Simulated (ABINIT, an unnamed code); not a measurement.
## Zr (Zirconium): vibrational entropy S against temperature, fitted and tested on a withheld row

System: Zr (Zirconium), 2 Zr in the cell, space group P6_3/mmc. Cell as run: a = 3.146, b = 3.146, c = 5.091 Å, angles 90.0, 90.0, 120.0°, 2 atoms.

Method: DFT LDA, scalar-relativistic, plane waves, PseudoDojo norm-conserving pseudopotentials (ABINIT 10.8.3). Settings shared by all rows: cutoff 29 Ha, 12×12×6 k-mesh, nonlocal form Legendre, Gaussian occupations, smearing width 0.01 Ha, 3×3×2 q-mesh, DOS mesh 17×17×9. The base run prints -0.48 GPa, mostly the error of a finite basis; the relaxation, with a smoothed and higher cutoff, had brought the cell to rest. These are harmonic frequencies at zero temperature: anharmonic shifts and linewidths and thermal expansion are left out. Electron-phonon sums were run after this but are left out, since no second program bore their λ out within 30 %; a λ that a log prints is not taken as a result. The cutoff lies under the value recommended for these files.

Harmonic thermodynamic functions per atom, summed over the density of states scaled to three modes an atom; melting is ignored.

Computed values, one withheld:

```
temperature (K)  vibrational entropy S (J/mol-atom/K)
              0                                  0.00
             50                                  5.62
            100                                 16.15
            200                                 31.09
            300                                 40.73
            400                                     ?
            500                                 53.22
            600                                 57.72
            700                                 61.54
            800                                 64.86
            900                                 67.78
           1000                                 70.40
```

Q: Fit the rows given and predict the vibrational entropy S at temperature = 400 K.

**Law.** At high temperature the harmonic entropy is S = 3R [ln(T/θ₀) + 1] + b/T², with kθ₀ the geometric mean of ħω, so S − 3R ln T is a straight line in 1/T² (3R = 24.943 J/(mol K), T in K). Only rows from 300 K up are used. In symbols, S − 3R ln T = c0 + c1 (10⁴/T²), with vibrational entropy S in J/mol-atom/K.

**Fit.** Least squares on 7 rows: the means are 0.0338953 for 10⁴/T² and -101.817 for S − 3R ln T; the sums about the means are Sxx = 0.00758787 and Sxy = 0.027038. So c1 = Sxy/Sxx = 3.5633 and c0 = -101.817 − c1 × 0.0338953 = -101.938.

```
temperature (K)    10⁴/T²  S − 3R ln T  computed     fit  computed − fit
            300   0.11111    -101.5417     40.73  40.730           0.000
            500      0.04    -101.7935     53.22  53.218           0.002
            600  0.027778    -101.8412     57.72  57.722          -0.002
            700  0.020408    -101.8662     61.54  61.541          -0.001
            800  0.015625    -101.8769     64.86  64.855           0.005
            900  0.012346    -101.8949     67.78  67.781          -0.001
           1000      0.01    -101.9029     70.40  70.401          -0.001
```

The intercept is 3R (1 − ln θ₀), so θ₀ = exp(1 − c0/3R) = 162 K, or 113 cm⁻¹.

**Prediction.** At temperature = 400 K, 10⁴/T² = 0.0625, the fit gives S − 3R ln T = -101.7153, so the law predicts 47.732 J/mol-atom/K. The computed value is 47.73 J/mol-atom/K, within one unit of its last digit of the prediction. The row lies between fitted rows, so this is an interpolation.

Wall times in the study that this comes from, which may hold more runs than are used here (ABINIT, LDA, Zr, 2 atoms, k-mesh 12×12×6, cutoff 29 Ha), on shared hosts:

| run | q-mesh | hardware | wall time |
| --- | --- | --- | --- |
| single point | – | 16 MPI ranks of Arm Neoverse V1 | 9.6 s |
| phonons by linear response | 3×3×2 | 16 MPI ranks of Arm Neoverse V1 | 14 min |
| phonon density of states | 3×3×2 | 1 thread of Arm Neoverse V1 | 0.6 s |

Each time is that of one step. Some steps read the files of earlier runs, which need not all be listed here.

[Host names and launcher messages were left out of these logs when they were recorded.]

[Logs are printed without paths, hosts, clocks, repeated set-up lines and the standing remarks that a program may print on its own settings, such as how far it seeks lower states.]

[Hosts, paths, dates, database ids (printed as entryN), source tags and the programs' standing remarks are cut or masked in the printed files.]
